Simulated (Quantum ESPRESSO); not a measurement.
## HfO2: electronic free energy of the static lattice less the lowest against volume, fitted and tested on a withheld row

System: HfO2, 1 Hf and 2 O in the cell, space group Fm-3m. From the study “HfO2 (Fm-3m): the LO frequency by hand”.

Method: DFT LDA, scalar-relativistic, plane waves, PseudoDojo norm-conserving pseudopotentials (Quantum ESPRESSO 7.5). Settings shared by all rows: cutoff 92 Ry, 8×8×8 k-mesh, fixed occupations, SCF threshold 1.00e-12 Ry.

Each row is one run; the cell is scaled evenly and the fractional positions agree within 0.0002.

Computed values, one withheld (times on 4 MPI ranks of Arm Neoverse V1, shared host):

```
volume (Å³/atom)  electronic free energy of the static lattice less the lowest (meV/atom)  time
          9.5685                                                                    37.33  15 s
          9.8738                                                                     8.84  18 s
          10.179                                                                     0.00  19 s
          10.485                                                                        ?  22 s
           10.79                                                                    30.22  19 s
```

**Question.** What electronic free energy of the static lattice less the lowest should the row at volume = 10.485 Å³/atom hold? Fit a suitable law to the other rows.

**Law.** Energy against volume follows the Birch–Murnaghan form, which is a polynomial in the Eulerian strain: second order (which fixes B′ at 4), a parabola in t = (V/10.179)^(−2/3) − 1. In symbols, E = c0 + c1 t + c2 t², with electronic free energy of the static lattice less the lowest in meV/atom.

**Fit.** Least squares on 4 rows gives c0 = -0.031556, c1 = 5.0041 and c2 = 20957.2.

```
volume (Å³/atom)          t  computed     fit  computed − fit
          9.5685   0.042095     37.33  37.316           0.014
          9.8738   0.020502      8.84   8.880          -0.040
          10.179          0      0.00  -0.032           0.032
           10.79  -0.038117     30.22  30.226          -0.006
```

The slope vanishes at t = -1.19e-4, so the minimum lies at V = 10.179 × (1 + t)^(−3/2) = 10.18 Å³/atom. There B = V d²E/dV² = (4/9)(1 + t)² (d²E/dt²) / V = 293 GPa.

**Prediction.** At volume = 10.485 Å³/atom, t = -0.019552, so the law predicts 7.882 meV/atom. The computed value is 7.94 meV/atom, 0.058 above the prediction. The row lies between fitted rows, so this is an interpolation.

[Host names and launcher messages were left out of these logs when they were recorded.]

[Logs are printed without paths, hosts, clocks, repeated set-up lines and the standing remarks that a program may print on its own settings, such as how far it seeks lower states.]

[Hosts, paths, dates, database ids (printed as entryN), source tags and the programs' standing remarks are cut or masked in the printed files.]
